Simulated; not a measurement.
# Formation energy and levels of the vacancy V_Al in Al2O3 (R-3c)

Charge states of V_Al in Al2O3 (R-3c), set against the band edges. Model: a cell of 80 host atoms with 1 Al taken out.

Program: an electronic-structure code. Level of theory: place-levels on PBEsol runs: charge-transition levels and formation energies with image-charge correction and potential alignment at the atomic sites; PAW set soft_1. Results are calculated unless marked as measured.

**Measured values to reproduce.**

“Multi-petahertz electron interference in Cr:Al2O3 solid-state material” (2018, pmc:5906618) quotes from earlier work for Al2O3, alpha (corundum) (high-purity reference sample): band gap (optical band gap of host from absorption) 8.7 eV [literature value quoted for a high-purity sample; optical absorption edge, temperature …].

### Step 1. The starting structure

The cell holds 79 atoms: 31 Al and 48 O. Cell: a = 10.278 Å, b = 10.278 Å, c = 10.278 Å, α = 55.3°, β = 55.3°, γ = 55.3°. It derives from Al2O3 (space group R-3c). Nearest the centre at fractional (0.426, 0.426, 0.426): O19 at 1.86 Å, O48 at 1.86 Å, O25 at 1.86 Å, O46 at 1.97 Å, O17 at 1.97 Å, O24 at 1.97 Å, Al1 at 2.66 Å, Al62 at 2.80 Å.

As a file:

```xyz
79
Lattice="4.7733 2.7559 8.6752 -4.7733 2.7559 8.6752 0.0000 -5.5117 8.6752" Properties=species:S:1:pos:R:3 pbc="T T T"
Al    0.0000    0.0000    8.4317
Al    0.0000    0.0000    1.9253
Al    0.0000    0.0000    4.5811
O     0.9268   -1.3779    5.4220
O     1.6567    0.1137    7.5908
O    -1.6567   -0.1137    5.4220
O     0.7299    1.4916    5.4220
O    -0.7299   -1.4916    7.5908
O    -0.9268    1.3779    7.5908
Al    0.0000   -2.7559   12.7694
Al    0.0000   -2.7559   15.4252
Al    0.0000   -2.7559    6.2629
Al    0.0000   -2.7559    8.9188
O     0.9268   -4.1338    9.7597
O     1.6567   -2.6422   11.9285
O    -1.6567   -2.8696    9.7597
O     0.7299   -1.2642    9.7597
O    -0.7299   -4.2475   11.9285
O    -0.9268   -1.3779   11.9285
Al   -2.3867    1.3779   12.7694
Al   -2.3867    1.3779   15.4252
Al   -2.3867    1.3779    6.2629
Al   -2.3867    1.3779    8.9188
O    -1.4598    0.0000    9.7597
O    -0.7299    1.4916   11.9285
O    -4.0434    1.2642    9.7597
O    -1.6567    2.8696    9.7597
O    -3.1166   -0.1137   11.9285
O    -3.3135    2.7559   11.9285
Al   -2.3867   -1.3779   17.1070
Al   -2.3867   -1.3779   19.7628
Al   -2.3867   -1.3779   10.6005
Al   -2.3867   -1.3779   13.2564
O    -1.4598   -2.7559   14.0973
O    -0.7299   -1.2642   16.2661
O    -4.0434   -1.4916   14.0973
O    -1.6567    0.1137   14.0973
O    -3.1166   -2.8696   16.2661
O    -3.3135    0.0000   16.2661
Al    2.3867    1.3779   12.7694
Al    2.3867    1.3779   15.4252
Al    2.3867    1.3779    6.2629
Al    2.3867    1.3779    8.9188
O     3.3135    0.0000    9.7597
O     4.0434    1.4916   11.9285
O     0.7299    1.2642    9.7597
O     3.1166    2.8696    9.7597
O     1.6567   -0.1137   11.9285
O     1.4598    2.7559   11.9285
Al    2.3867   -1.3779   17.1070
Al    2.3867   -1.3779   19.7628
Al    2.3867   -1.3779   10.6005
Al    2.3867   -1.3779   13.2564
O     3.3135   -2.7559   14.0973
O     4.0434   -1.2642   16.2661
O     0.7299   -1.4916   14.0973
O     3.1166    0.1137   14.0973
O     1.6567   -2.8696   16.2661
O     1.4598    0.0000   16.2661
Al    0.0000    2.7559   17.1070
Al    0.0000    2.7559   19.7628
Al    0.0000    2.7559   10.6005
Al    0.0000    2.7559   13.2564
O     0.9268    1.3779   14.0973
O     1.6567    2.8696   16.2661
O    -1.6567    2.6422   14.0973
O     0.7299    4.2475   14.0973
O    -0.7299    1.2642   16.2661
O    -0.9268    4.1338   16.2661
Al    0.0000    0.0000   21.4446
Al    0.0000    0.0000   24.1004
Al    0.0000    0.0000   14.9382
Al    0.0000    0.0000   17.5940
O     0.9268   -1.3779   18.4349
O     1.6567    0.1137   20.6037
O    -1.6567   -0.1137   18.4349
O     0.7299    1.4916   18.4349
O    -0.7299   -1.4916   20.6037
O    -0.9268    1.3779   20.6037
```

The host's dielectric constants go in as inputs: (3.29, 3.29, 3.26) for the electrons alone, (9.66, 9.66, 11.75) with the ions, from a response run on this crystal (DFPT, PBEsol) at that run's own cell.

The cell's shortest repeat is 9.5 Å.

### Step 2. Charge states

A transition level is the Fermi level at which two charge states cost the same, so each charge needs its own total energy, at its own relaxed structure.

Each atom starts 0.05 Å or so off its site in a random direction: a symmetric start keeps its symmetry, and would miss off-centre moves and Jahn–Teller distortions. Forces are taken at one point at (¼, ¼, ¼). The cell holds 3 electrons more than the neutral one, with a uniform background that keeps it neutral on the whole.

The sampling was tested on the host first: at the k-points planned (1x1x1 shifted 0.25 0.25 0.25) its energy lies 0.004 eV an atom from the dense-mesh value, under the bound of 0.02 eV set for this test; that bounds the host's error, not the defect's.

One state's input; the others differ in charge, spin, start and seed, and in occupations where the table says so.

Contents of qm3.relax/input.yaml:

```yaml
crystal:
  lattice:
    - [2.38665266, 1.37793456, 4.33762254]
    - [-2.38665266, 1.37793456, 4.33762254]
    - [0.0, -2.75586912, 4.33762254]
  atoms:
    - { symbol: Al, position: [0.6479532, 0.6479532, 0.6479532] }
    - { symbol: Al, position: [0.8520468, 0.8520468, 0.8520468] }
    - { symbol: Al, position: [0.1479532, 0.1479532, 0.1479532] }
    - { symbol: Al, position: [0.3520468, 0.3520468, 0.3520468] }
    - { symbol: O, position: [0.44416831, 0.05583169, 0.75] }
    - { symbol: O, position: [0.94416831, 0.25, 0.55583169] }
    - { symbol: O, position: [0.05583169, 0.75, 0.44416831] }
    - { symbol: O, position: [0.75, 0.44416831, 0.05583169] }
    - { symbol: O, position: [0.25, 0.55583169, 0.94416831] }
    - { symbol: O, position: [0.55583169, 0.94416831, 0.25] }
  supercell: [2, 2, 2]
  defects: [{ vacancy: 1 }]
total_charge: -3
basis:
  ecutwfc: 420
  xc_grid: 2
hamiltonian:
  xc: pbesol
  pseudopotentials: { kind: paw, paw: { folder: soft_1 }, xc_functional: pbe }
kpoints:
  mp_grid: { grid: [1, 1, 1], shift: [0.25, 0.25, 0.25] }
scf:
  occupations: { method: fixed }
  max_iter: 100
output:
  forces: true
  charged_corrections: { epsilon: [3.29, 3.29, 3.26], static_epsilon: [9.66, 9.66, 11.75] }
relax:
  f_tol: 0.02
  max_steps: 80
  random_displacement: { amplitude: 0.05, seed: 9086 }
checkpoint:
  write: "../qm3.relax.run"
  compress: false
  write_wavefunctions: true
  write_every: 100000
```

The run is started by

```bash
$ dft run input.yaml --threads 4 --pin off --max-ram 7536MiB --backend cpu --events-out ev --progress --plain --runs-dir out
```

Defect states can disperse in a cell of this size, so the energy is taken again at a 2×2×2 shifted mesh, on the relaxed structure.

The run of this state that the levels use, under PBEsol:

Contents of qm3.point/input.yaml:

```yaml
crystal:
  checkpoint: "../qm3.relax.run"
  host: checkpoint
total_charge: -3
basis:
  ecutwfc: 420
  xc_grid: 2
hamiltonian:
  xc: pbesol
  pseudopotentials: { kind: paw, paw: { folder: soft_1 }, xc_functional: pbe }
kpoints:
  mp_grid: { grid: [2, 2, 2], shift: [0.5, 0.5, 0.5] }
scf:
  occupations: { method: fermi_dirac, width: 0.01 }
  max_iter: 100
output:
  forces: true
  eigenvalues: true
  charged_corrections:
    epsilon: [3.29, 3.29, 3.26]
    static_epsilon: [9.66, 9.66, 11.75]
    defect_position: [0.426023, 0.426023, 0.426023]
  eigenstates: { localisation: true }
  populations: true
  band_densities: [{ bands: [v1, v1] }, { bands: [c1, c1] }]
  write_density: true
  write_potential: true
  volumetric_format: npy
  elf: true
checkpoint:
  read: "../qm3.relax.run"
  write: "../qm3.point.run"
  compress: false
  write_wavefunctions: false
  write_every: 100000
```

Relaxations under PBEsol at one point at (¼, ¼, ¼); times on 4 threads of Intel Xeon Platinum 8259CL at 2.50GHz (Skylake/Cascade Lake), shared host:

```
charge  moment (μB)  occupations        outcome  steps  largest displacement against the far atoms (Å)     time
    −3            0        fixed      converged      5                                            0.21     42 s
    −2            1        fixed      converged      6                                            0.20  2.4 min
    −1            0        fixed      converged      7                                            0.16     74 s
    −1            2        fixed      converged      8                                            0.17  2.4 min
     0            1        fixed      converged      9                                            0.20  3.7 min
     0            3        fixed      converged      7                                            0.17  2.6 min
    +1            0        fixed  not converged      -                                               -     44 s
    +1            0  fermi-dirac      converged      6                                            0.18     73 s
    +1            2        fixed      converged     10                                            0.21  4.2 min
```

Single points under PBEsol at a 2×2×2 shifted mesh; times on 4 threads of Intel Xeon Platinum 8259CL at 2.50GHz (Skylake/Cascade Lake), shared host:

```
charge  moment (μB)  occupations    outcome     time
    −3            0  fermi-dirac  converged     67 s
    −2            1  fermi-dirac  converged  2.6 min
    −1            0  fermi-dirac  converged     59 s
    −1            2  fermi-dirac  converged  2.7 min
     0            1  fermi-dirac  converged  2.2 min
     0            3  fermi-dirac  converged  3.1 min
    +1            0  fermi-dirac  converged     64 s
    +1            2  fermi-dirac  converged  3.2 min
```

Distances (Å) from the ideal centre to the nearest atoms after relaxation with PBEsol:

```
charge  moment (μB)      1.      2.      3.      4.      5.      6.
    −3            0  O 2.00  O 2.00  O 2.01  O 2.12  O 2.12  O 2.12
    −2            1  O 2.01  O 2.01  O 2.01  O 2.11  O 2.11  O 2.11
    −1            0  O 2.02  O 2.02  O 2.02  O 2.12  O 2.12  O 2.12
    −1            2  O 2.02  O 2.02  O 2.03  O 2.11  O 2.11  O 2.12
     0            1  O 2.03  O 2.03  O 2.05  O 2.09  O 2.10  O 2.13
     0            3  O 2.02  O 2.02  O 2.03  O 2.12  O 2.12  O 2.13
    +1            0  O 2.03  O 2.03  O 2.04  O 2.11  O 2.12  O 2.12
    +1            2  O 2.01  O 2.01  O 2.03  O 2.10  O 2.14  O 2.17
```

(Part 1 of 3 ends here.)

[Logs are printed without paths, hosts, clocks, repeated set-up lines and the standing remarks that a program may print on its own settings, such as how far it seeks lower states.]

[Hosts, paths, dates, database ids (printed as entryN), source tags and the programs' standing remarks are cut or masked in the printed files.]

[Where a table of states has a column of steps, it counts the stored structures, which are thinned; the runs took as many ionic steps or more.]

[A defect's name tells the site on which it was built; relaxed atoms can leave that site.]

[For some hosts the program warned that the k-mesh of the response run may be too coarse for force constants and the static dielectric constant; such warnings are not shown here.]
